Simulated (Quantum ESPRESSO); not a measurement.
# Bands by layer and vacuum level of the (100) face of bcc Ba (6-atom slab), part 5 of 7

Aim: the bands that angle-resolved photoemission would see on the (100) face of bcc Ba (6-atom slab), and the vacuum level. Spin–orbit coupling is left out of the bands unless a step names it.

Quantum ESPRESSO 7.5; DFT, PBEsol, plane waves, ultrasoft GBRV pseudopotentials, scalar-relativistic.

So far, work function, upper face (eV): step 5 (planar potential and vacuum level) 2.41.

### 6. Projected DOS and spectra (continued)

The broadened DOS, unweighted empty DOS by E, zero at the Fermi level; read off at these points:

| E (eV) | broadened DOS, unweighted empty DOS (states/eV/cell) |
| --- | --- |
| -0.94 | 0.00116 |
| -0.84 | 0.00476 |
| -0.74 | 0.0171 |
| -0.64 | 0.0540 |
| -0.54 | 0.150 |
| -0.44 | 0.369 |
| -0.34 | 0.804 |
| -0.24 | 1.57 |
| -0.14 | 2.74 |
| -0.04 | 4.34 |
| 0.06 | 6.29 |
| 0.16 | 8.42 |
| 0.26 | 10.6 |
| 0.36 | 12.5 |
| 0.46 | 14.3 |
| 0.56 | 15.8 |
| 0.66 | 17.0 |
| 0.76 | 17.8 |
| 0.86 | 18.1 |
| 0.96 | 18.0 |
| 1.06 | 17.7 |
| 1.16 | 17.3 |
| 1.26 | 16.9 |
| 1.36 | 16.5 |
| 1.46 | 15.9 |
| 1.56 | 15.0 |
| 1.66 | 13.8 |

The spectra weight each projected shell by its atomic cross section (Dirac–Hartree–Slater) and angular factor, for unpolarised light with the analyser at 54.7° from the beam. Broadening, on top of any smearing of the DOS itself: a Gaussian of 0.6 eV and a Lorentzian of 0.2 eV plus 0.05 times the binding energy (full widths), Fermi edge at 300 K. Each atom is damped by exp[−depth/(λ cos θ)], θ = 75° from the normal, λ from the universal curve. Curves are cut 10 eV under the photon energy, above any shell that the free atom's threshold puts out of reach, or at the lower edge of the window: 11.2 eV at 21.2 eV, 29.9 eV at 40.8 eV, 29.9 eV at 1486.7 eV and 29.9 eV at 9251.7 eV. Dipole terms alone, which is rough above 3 keV; no background, satellites or final-state effects.

How the area divides among the shells (%):

| shell | 21.2 eV | 40.8 eV | 1486.7 eV | 9251.7 eV |
| --- | --- | --- | --- | --- |
| Ba 5s | 0.0 | 1.6 | 18.4 | 29.2 |
| Ba 5p | 0.0 | 87.5 | 75.9 | 68.3 |
| Ba 6p | 1.8 | 0.3 | 0.4 | 0.4 |
| Ba 5d | 97.6 | 10.2 | 4.5 | 0.9 |

Cross sections used, in Mb an electron:

| shell | 21.2 eV | 40.8 eV | 1486.7 eV | 9251.7 eV |
| --- | --- | --- | --- | --- |
| Ba 5s | - | 0.039 | 0.0014 | 4.4e-5 |
| Ba 5p | - | 0.44 | 0.0014 | 2.4e-5 |
| Ba 6p | 0.082 | 0.014 | 5.9e-5 | 1.0e-6 |
| Ba 5d | 2.4 | 0.35 | 4.6e-4 | 1.8e-6 |

At the Fermi level the DOS is 7.20 states/eV a cell, and on the broadened curves Ba 5d holds 76 % of the total there.

### 7. Bands by layer

The bands are solved at chosen points on the fixed potential, and their plane-wave coefficients give each state's share by layer.

File bands.in:

```
&control
  calculation = 'bands'
  prefix = 'pes'
  outdir = './tmp'
  pseudo_dir = './pp'
  verbosity = 'high'
/
&system
  ibrav = 0
  nat = 6
  ntyp = 1
  ecutwfc = 40.0
  ecutrho = 200.0
  occupations = 'smearing'
  nbnd = 51
  smearing = 'fd'
  degauss = 0.00367
/
&electrons
  conv_thr = 3.6e-08
  mixing_beta = 0.3
  electron_maxstep = 120
  mixing_mode = 'local-TF'
  diago_full_acc = .true.
/
ATOMIC_SPECIES
Ba 137.3270 ba_pbesol_v1.uspp.F.UPF
CELL_PARAMETERS angstrom
 5.012999940 0.000000000 0.000000000
 0.000000000 5.012999940 0.000000000
 0.000000000 0.000000000 28.532501800
ATOMIC_POSITIONS crystal
Ba 1.000000000 1.000000000 0.709251690
Ba 0.500000000 0.500000000 0.622519590
Ba 1.000000000 1.000000000 0.543923600
Ba 0.500000000 0.500000000 0.456076400
Ba 1.000000000 1.000000000 0.377480410
Ba 0.500000000 0.500000000 0.290748310
K_POINTS crystal
48
 0.50000000 0.50000000 0.00000000 1
 0.47500000 0.47500000 0.00000000 1
 0.45000000 0.45000000 0.00000000 1
 0.42500000 0.42500000 0.00000000 1
 0.40000000 0.40000000 0.00000000 1
 0.37500000 0.37500000 0.00000000 1
 ! [... 40 more points ...]
 0.50000000 0.42857143 0.00000000 1
 0.50000000 0.46428571 0.00000000 1
```

Launch:

```console
> OMP_NUM_THREADS=1 mpirun -n 4 pw.x -nk 4 -in bands.in > bands.out
```

What it wrote:

```text
[banner, memory and clock lines left out]
Program PWSCF v.7.5 starts

          URL

     Atomic positions and unit cell read from directory:
     ./tmp/pes.save/

     Message from routine setup:
     using ibrav=0 with symmetry is DISCOURAGED, use correct ibrav instead

     G-vector sticks info

     bravais-lattice index     =            0
     lattice parameter (alat)  =       9.4732  a.u.
     unit-cell volume          =    4838.7352 (a.u.)^3
     number of atoms/cell      =            6
     number of atomic types    =            1
     number of electrons       =        60.00
     number of Kohn-Sham states=           51
     kinetic-energy cutoff     =      40.0000  Ry
     charge density cutoff     =     200.0000  Ry
     Exchange-correlation= SLA  PW   PSX  PSC
                           (   1   4  10   8   0   0   0)

     celldm(1)=   9.473197  celldm(2)=   0.000000  celldm(3)=   0.000000
     celldm(4)=   0.000000  celldm(5)=   0.000000  celldm(6)=   0.000000

     crystal axes: (cart. coord. in units of alat)
               a(1) = (   1.000000   0.000000   0.000000 )
               a(2) = (   0.000000   1.000000   0.000000 )
               a(3) = (   0.000000   0.000000   5.691702 )

     reciprocal axes: (cart. coord. in units 2 pi/alat)
               b(1) = (  1.000000  0.000000  0.000000 )
               b(2) = (  0.000000  1.000000  0.000000 )
               b(3) = (  0.000000  0.000000  0.175694 )

     PseudoPot. # 1 for Ba read from file:
     ./pp/ba_pbesol_v1.uspp.F.UPF
     Pseudo is Ultrasoft + core correction, Zval = 10.0
     Generated by new atomic code, or converted to UPF format
     Using radial grid of  907 points,  7 beta functions with:
                l(1) =   0
                l(2) =   0
                l(3) =   1
                l(4) =   1
                l(5) =   2
                l(6) =   2
                l(7) =   3
     Q(r) pseudized with  6 coefficients,  rinner =    1.700   1.700   1.700
                                                       1.700   1.700   1.700
                                                       1.700

     atomic species   valence    mass     pseudopotential
     Ba               10.00   137.32700     Ba( 1.00)

     16 Sym. Ops., with inversion, found ( 8 have fractional translation)

                                    s                        frac. trans.

      isym =  1     identity

 cryst.   s( 1) = (     1          0          0      )
                  (     0          1          0      )
                  (     0          0          1      )

 cart.    s( 1) = (  1.0000000  0.0000000  0.0000000 )
                  (  0.0000000  1.0000000  0.0000000 )
                  (  0.0000000  0.0000000  1.0000000 )

      isym =  2     180 deg rotation - cart. axis [0,0,1]

 cryst.   s( 2) = (    -1          0          0      )
                  (     0         -1          0      )
                  (     0          0          1      )

 cart.    s( 2) = ( -1.0000000  0.0000000  0.0000000 )
                  (  0.0000000 -1.0000000  0.0000000 )
                  (  0.0000000  0.0000000  1.0000000 )

      isym =  3     180 deg rotation - cart. axis [0,1,0]

 cryst.   s( 3) = (    -1          0          0      )    f =(  0.5000000 )
                  (     0          1          0      )       (  0.5000000 )
                  (     0          0         -1      )       (  0.0000000 )

 cart.    s( 3) = ( -1.0000000  0.0000000  0.0000000 )    f =(  0.5000000 )
                  (  0.0000000  1.0000000  0.0000000 )       (  0.5000000 )
                  (  0.0000000  0.0000000 -1.0000000 )       (  0.0000000 )

      isym =  4     180 deg rotation - cart. axis [1,0,0]

 cryst.   s( 4) = (     1          0          0      )    f =(  0.5000000 )
                  (     0         -1          0      )       (  0.5000000 )
                  (     0          0         -1      )       (  0.0000000 )

 cart.    s( 4) = (  1.0000000  0.0000000  0.0000000 )    f =(  0.5000000 )
                  (  0.0000000 -1.0000000  0.0000000 )       (  0.5000000 )
                  (  0.0000000  0.0000000 -1.0000000 )       (  0.0000000 )

      isym =  5     180 deg rotation - cart. axis [1,1,0]

 cryst.   s( 5) = (     0          1          0      )    f =(  0.5000000 )
                  (     1          0          0      )       (  0.5000000 )
                  (     0          0         -1      )       (  0.0000000 )

 cart.    s( 5) = (  0.0000000  1.0000000  0.0000000 )    f =(  0.5000000 )
                  (  1.0000000  0.0000000  0.0000000 )       (  0.5000000 )
                  (  0.0000000  0.0000000 -1.0000000 )       (  0.0000000 )

      isym =  6     180 deg rotation - cart. axis [1,-1,0]

 cryst.   s( 6) = (     0         -1          0      )    f =(  0.5000000 )
                  (    -1          0          0      )       (  0.5000000 )
                  (     0          0         -1      )       (  0.0000000 )

 cart.    s( 6) = (  0.0000000 -1.0000000  0.0000000 )    f =(  0.5000000 )
                  ( -1.0000000  0.0000000  0.0000000 )       (  0.5000000 )
                  (  0.0000000  0.0000000 -1.0000000 )       (  0.0000000 )

      isym =  7      90 deg rotation - cart. axis [0,0,-1]

 cryst.   s( 7) = (     0         -1          0      )
                  (     1          0          0      )
                  (     0          0          1      )

 cart.    s( 7) = (  0.0000000  1.0000000  0.0000000 )
                  ( -1.0000000  0.0000000  0.0000000 )
                  (  0.0000000  0.0000000  1.0000000 )

      isym =  8      90 deg rotation - cart. axis [0,0,1]

 cryst.   s( 8) = (     0          1          0      )
                  (    -1          0          0      )
                  (     0          0          1      )

 cart.    s( 8) = (  0.0000000 -1.0000000  0.0000000 )
                  (  1.0000000  0.0000000  0.0000000 )
                  (  0.0000000  0.0000000  1.0000000 )

      isym =  9     inversion

 cryst.   s( 9) = (    -1          0          0      )    f =(  0.5000000 )
[...]
cart.    s( 9) = ( -1.0000000  0.0000000  0.0000000 )    f =(  0.5000000 )
[...]
isym = 10     inv. 180 deg rotation - cart. axis [0,0,1]

 cryst.   s(10) = (     1          0          0      )    f =(  0.5000000 )
[...]
cart.    s(10) = (  1.0000000  0.0000000  0.0000000 )    f =(  0.5000000 )
[...]
isym = 11     inv. 180 deg rotation - cart. axis [0,1,0]

 cryst.   s(11) = (     1          0          0      )
[...]
cart.    s(11) = (  1.0000000  0.0000000  0.0000000 )
[...]
k(    7) = (   0.3500000   0.3500000   0.0000000), wk =   0.0416667
        k(    8) = (   0.3250000   0.3250000   0.0000000), wk =   0.0416667
        k(    9) = (   0.3000000   0.3000000   0.0000000), wk =   0.0416667
        k(   10) = (   0.2750000   0.2750000   0.0000000), wk =   0.0416667
        k(   11) = (   0.2500000   0.2500000   0.0000000), wk =   0.0416667
        k(   12) = (   0.2250000   0.2250000   0.0000000), wk =   0.0416667
        k(   13) = (   0.2000000   0.2000000   0.0000000), wk =   0.0416667
        k(   14) = (   0.1750000   0.1750000   0.0000000), wk =   0.0416667
        k(   15) = (   0.1500000   0.1500000   0.0000000), wk =   0.0416667
        k(   16) = (   0.1250000   0.1250000   0.0000000), wk =   0.0416667
[...]
cryst. coord.
[...]
k(   41) = (   0.5000000   0.2142857   0.0000000), wk =   0.0416667
        k(   42) = (   0.5000000   0.2500000   0.0000000), wk =   0.0416667
        k(   43) = (   0.5000000   0.2857143   0.0000000), wk =   0.0416667
        k(   44) = (   0.5000000   0.3214286   0.0000000), wk =   0.0416667
        k(   45) = (   0.5000000   0.3571429   0.0000000), wk =   0.0416667
        k(   46) = (   0.5000000   0.3928571   0.0000000), wk =   0.0416667
        k(   47) = (   0.5000000   0.4285714   0.0000000), wk =   0.0416667
        k(   48) = (   0.5000000   0.4642857   0.0000000), wk =   0.0416667

     Dense  grid:   231307 G-vectors     FFT dimensions: (  48,  48, 243)

     Smooth grid:   165153 G-vectors     FFT dimensions: (  40,  40, 225)

     Dynamical RAM for                 wfc:      16.09 MB

     Dynamical RAM for     wfc (w. buffer):      16.09 MB

     Dynamical RAM for           str. fact:       3.53 MB

     Dynamical RAM for           local pot:       0.00 MB

     Dynamical RAM for          nlocal pot:      47.31 MB

     Dynamical RAM for                qrad:       2.12 MB

     Dynamical RAM for          rho,v,vnew:      23.40 MB

     Dynamical RAM for           G-vectors:      14.50 MB

     Dynamical RAM for          h,s,v(r/c):       0.48 MB

     Dynamical RAM for          <psi|beta>:       0.12 MB

     Dynamical RAM for                 psi:      32.17 MB

     Dynamical RAM for                hpsi:      32.17 MB

     Dynamical RAM for                spsi:      32.17 MB

     Dynamical RAM for      wfcinit/wfcrot:      32.23 MB

     Dynamical RAM for           addusdens:     318.53 MB

     The potential is recalculated from file :
     ./tmp/pes.save/charge-density

     negative rho (up, down):  5.377E-01 0.000E+00
     Starting wfcs are   78 randomized atomic wfcs

     Band Structure Calculation
     Davidson diagonalization with overlap

     Computing kpt #:     1  of    12 on this pool

     Computing kpt #:     2  of    12 on this pool
     c_bands:  1 eigenvalues not converged

     Computing kpt #:     3  of    12 on this pool

     Computing kpt #:     4  of    12 on this pool

     Computing kpt #:     5  of    12 on this pool

     Computing kpt #:     6  of    12 on this pool

     Computing kpt #:     7  of    12 on this pool

     Computing kpt #:     8  of    12 on this pool

     Computing kpt #:     9  of    12 on this pool

     Computing kpt #:    10  of    12 on this pool

     Computing kpt #:    11  of    12 on this pool

     Computing kpt #:    12  of    12 on this pool

     ethr =  6.00E-11,  avg # of iterations = 59.1

     End of band structure calculation

          k = 0.5000 0.5000 0.0000 ( 20612 PWs)   bands (ev):

   -27.4801 -27.4801 -26.7016 -26.7016 -26.6791 -26.6791 -12.6411 -12.6411
   -12.6383 -12.6383 -12.6379 -12.6379 -12.1423 -12.1423 -12.0058 -12.0058
   -11.9110 -11.9110 -11.8341 -11.8341 -11.7633 -11.7633 -11.6677 -11.6677
     1.2461   1.2461   1.7431   1.7431   2.3573   2.3573   2.3920   2.3920
     2.5005   2.5005   2.7403   2.7403   2.8078   2.8078   3.0437   3.0437
     3.5982   3.5982   3.6324   3.6324   4.3000   4.3000   5.1809   5.1809
     5.3964   5.3964   5.4697

          k = 0.4750 0.4750 0.0000 ( 20596 PWs)   bands (ev):

   -27.4801 -27.4801 -26.7018 -26.7015 -26.6792 -26.6792 -12.6425 -12.6424
   -12.6378 -12.6374 -12.6367 -12.6364 -12.1415 -12.1407 -12.0096 -12.0052
   -11.9118 -11.9067 -11.8369 -11.8330 -11.7631 -11.7598 -11.6690 -11.6676
     1.2410   1.2568   1.7387   1.7504   2.3446   2.3485   2.3865   2.3919
     2.5013   2.5125   2.7218   2.7365   2.8109   2.8153   3.0217   3.0338
     3.5699   3.5883   3.6063   3.6193   4.2962   4.3018   5.1459   5.1899
     5.4003   5.4031   5.4720

          k = 0.4500 0.4500 0.0000 ( 20574 PWs)   bands (ev):

   -27.4802 -27.4802 -26.7023 -26.7012 -26.6794 -26.6792 -12.6445 -12.6444
   -12.6364 -12.6360 -12.6338 -12.6336 -12.1390 -12.1359 -12.0190 -12.0034
   -11.9147 -11.8964 -11.8430 -11.8295 -11.7625 -11.7512 -11.6732 -11.6676
     1.2245   1.2887   1.7233   1.7718   2.3184   2.3217   2.3692   2.3914
[...]
5.4103   5.4198   5.4650

          k = 0.4250 0.4250 0.0000 ( 20616 PWs)   bands (ev):

[...]
5.4224   5.4380   5.4395

          k = 0.4000 0.4000 0.0000 ( 20670 PWs)   bands (ev):

[...]
5.4103   5.4314   5.4480

          k = 0.3750 0.3750 0.0000 ( 20668 PWs)   bands (ev):

[...]
5.3878   5.4323   5.4430

          k = 0.3500 0.3500 0.0000 ( 20666 PWs)   bands (ev):

[...]
5.3682   5.4194   5.4201

          k = 0.3250 0.3250 0.0000 ( 20662 PWs)   bands (ev):

[...]
5.3271   5.3497   5.3781

          k = 0.3000 0.3000 0.0000 ( 20650 PWs)   bands (ev):

[...]
5.2120   5.2884   5.3225

          k = 0.2750 0.2750 0.0000 ( 20658 PWs)   bands (ev):

[...]
5.1344   5.1638   5.2516

          k = 0.2500 0.2500 0.0000 ( 20687 PWs)   bands (ev):

[...]
5.0244   5.0731   5.1695

          k = 0.2250 0.2250 0.0000 ( 20683 PWs)   bands (ev):

[...]
4.8793   5.0098   5.0787

          k = 0.2000 0.2000 0.0000 ( 20697 PWs)   bands (ev):

[...]
4.7337   4.9432   4.9802

          k = 0.1750 0.1750 0.0000 ( 20731 PWs)   bands (ev):

[...]
4.5913   4.8718   4.8830

          k = 0.1500 0.1500 0.0000 ( 20753 PWs)   bands (ev):

[...]
4.5797   4.7492   4.8460

          k = 0.1250 0.1250 0.0000 ( 20747 PWs)   bands (ev):

[...]
k = 0.5000 0.2143 0.0000 ( 20668 PWs)   bands (ev):

[...]
5.2705   5.2705   5.3290

          k = 0.5000 0.2500 0.0000 ( 20668 PWs)   bands (ev):

[...]
5.3158   5.3158   5.3890

          k = 0.5000 0.2857 0.0000 ( 20648 PWs)   bands (ev):

[...]
5.3417   5.3417   5.4560

          k = 0.5000 0.3214 0.0000 ( 20652 PWs)   bands (ev):

[...]
5.3622   5.3622   5.5110

          k = 0.5000 0.3571 0.0000 ( 20642 PWs)   bands (ev):

[...]
5.3794   5.3794   5.5451

          k = 0.5000 0.3929 0.0000 ( 20622 PWs)   bands (ev):

[...]
5.3929   5.3929   5.5489

          k = 0.5000 0.4286 0.0000 ( 20566 PWs)   bands (ev):

[...]
2.5222   2.5222   2.7086   2.7086   2.8294   2.8294   2.9840   2.9840
     3.4996   3.4996   3.5899   3.5899   4.2883   4.2883   5.1278   5.1278
     5.4007   5.4007   5.5208

          k = 0.5000 0.4643 0.0000 ( 20602 PWs)   bands (ev):

   -27.4801 -27.4801 -26.7016 -26.7016 -26.6792 -26.6792 -12.6424 -12.6424
   -12.6381 -12.6381 -12.6361 -12.6361 -12.1411 -12.1411 -12.0075 -12.0075
   -11.9091 -11.9091 -11.8351 -11.8351 -11.7614 -11.7614 -11.6684 -11.6684
     1.2490   1.2490   1.7445   1.7445   2.3471   2.3471   2.3871   2.3871
     2.5076   2.5076   2.7295   2.7295   2.8133   2.8133   3.0275   3.0275
     3.5749   3.5749   3.6164   3.6164   4.2987   4.2987   5.1675   5.1675
     5.4002   5.4002   5.4839

     XML data file, pseudopotentials, collected wavefunctions

                                        0.00s GPU  (     875 calls)
```

Elapsed: 4.4 min, on 4 MPI ranks of Arm Neoverse V1, shared host; 18 min of CPU time.

A(k,E), total over k along the path and E. Zero: Fermi level.

Values in eV⁻¹, 12 rows by 16 columns, each cell a mean:
```
 2.7  2.9  2.9  3.2  5.3  7.5  8.4  8.2  7.6  6.2  4.1  3.5  3.3  3.4  2.7  2.7
 5.7  5.2  5.6  6.9  8.2  8.1  7.6  7.8  7.9  8.1  8.7  8.5  8.1  6.3  5.3  5.7
10.8 11.1 10.3  8.4  5.7  4.4  4.1  4.2  4.9  6.3  7.3  7.8  7.8  8.8 10.6 10.8
 3.8  4.4  4.7  4.7  5.1  5.0  4.7  4.8  4.8  4.2  3.4  2.9  4.6  6.0  4.9  3.8
 1.4  1.3  1.8  2.2  1.7  1.7  1.9  1.8  1.7  2.6  3.7  4.2  2.6  1.3  1.2  1.4
 0.1  0.1  0.2  0.8  1.8  1.8  1.5  1.6  2.0  1.2  0.3  0.2  0.2  0.2  0.1  0.1
 0.1  0.1  0.1  0.1  0.2  0.6  1.0  0.8  0.3  0.1  0.1  0.1  0.1  0.1  0.1  0.1
 0.0  0.0  0.0  0.0  0.1  0.1  0.1  0.1  0.1  0.1  0.0  0.0  0.0  0.0  0.0  0.0
 0.0  0.0  0.0  0.0  0.0  0.0  0.0  0.0  0.0  0.0  0.0  0.0  0.0  0.0  0.0  0.0
 0.0  0.0  0.0  0.0  0.0  0.0  0.0  0.0  0.0  0.0  0.0  0.0  0.0  0.0  0.0  0.0
 0.0  0.0  0.0  0.0  0.0  0.0  0.0  0.0  0.0  0.0  0.0  0.0  0.0  0.0  0.0  0.0
 0.0  0.0  0.0  0.0  0.0  0.0  0.0  0.0  0.0  0.0  0.0  0.0  0.0  0.0  0.0  0.0
```
Columns: k along the path (Å⁻¹) from 0 to 2.14; rows upwards: E (eV) from -7.7 to 2.76.

A(k,E), top over k along the path and E. Zero: Fermi level.

Ten even steps from '_' (0.00 eV⁻¹) to '@' (3.87 eV⁻¹), each cell a mean:
```
::::::::::::::--++++++====++++++++==--====--------::....::::
------==----::::::==**%%@@%%********++--::::::----====------
%%%%**++==++**##%%@@@@@@%%@@@@%%####%%@@@@@@@@%%**++++**##%%
====++**########**++==------==++################%%%%##**====
@@@@@@%%%%####**++++============++++**######********##%%@@@@
++++**%%%%%%##**==--::::::::::----------------==++**##**++++
========--------==++++++++++++====----::....::--++**++======
::::::::::::........::::::::::::::::--==**####**--::::::::::
________....::....................::::::..__________________
____________....::....______....::::..______________________
________________......::::::......__________________________
______________________......________________________________
____________________________________________________________
____________________________________________________________
____________________________________________________________
____________________________________________________________
____________________________________________________________
____________________________________________________________
____________________________________________________________
____________________________________________________________
____________________________________________________________
____________________________________________________________
```
Columns: k along the path (Å⁻¹) from 0 to 2.14; rows upwards: E (eV) from -7.7 to 2.76.

A(k,E), middle over k along the path and E. Zero: Fermi level.

Ten even steps from '0' (0.00 eV⁻¹) to '9' (4.47 eV⁻¹), each cell a mean:
```
000111125554444443333332221000
000001111357876555421111110000
111111223466665433344443211111
665444566431112466666555565566
999998653211111223456667789999
444545543211111122211111124444
112333234555445543321011342111
333211111112221111236776433333
000011101111111111121100000000
000000110000000001100000000000
000000001110001110000000000000
000000000001111000000000000000
000000000000000000000000000000
000000000000000000000000000000
000000000000000000000000000000
000000000000000000000000000000
000000000000000000000000000000
000000000000000000000000000000
000000000000000000000000000000
000000000000000000000000000000
000000000000000000000000000000
000000000000000000000000000000
```
Columns: k along the path (Å⁻¹) from 0 to 2.14; rows upwards: E (eV) from -7.7 to 2.76.

(Continued in part 6 of 7.)

[Logs are printed without paths, hosts, clocks, repeated set-up lines and the standing remarks that a program may print on its own settings, such as how far it seeks lower states.]

[Hosts, paths, dates, database ids (printed as entryN), source tags and the programs' standing remarks are cut or masked in the printed files.]

[Maps of the electrostatic potential energy from the unnamed code leave out the sawtooth potential of an applied field or a dipole correction, so their vacuum need not be flat; work functions include it.]
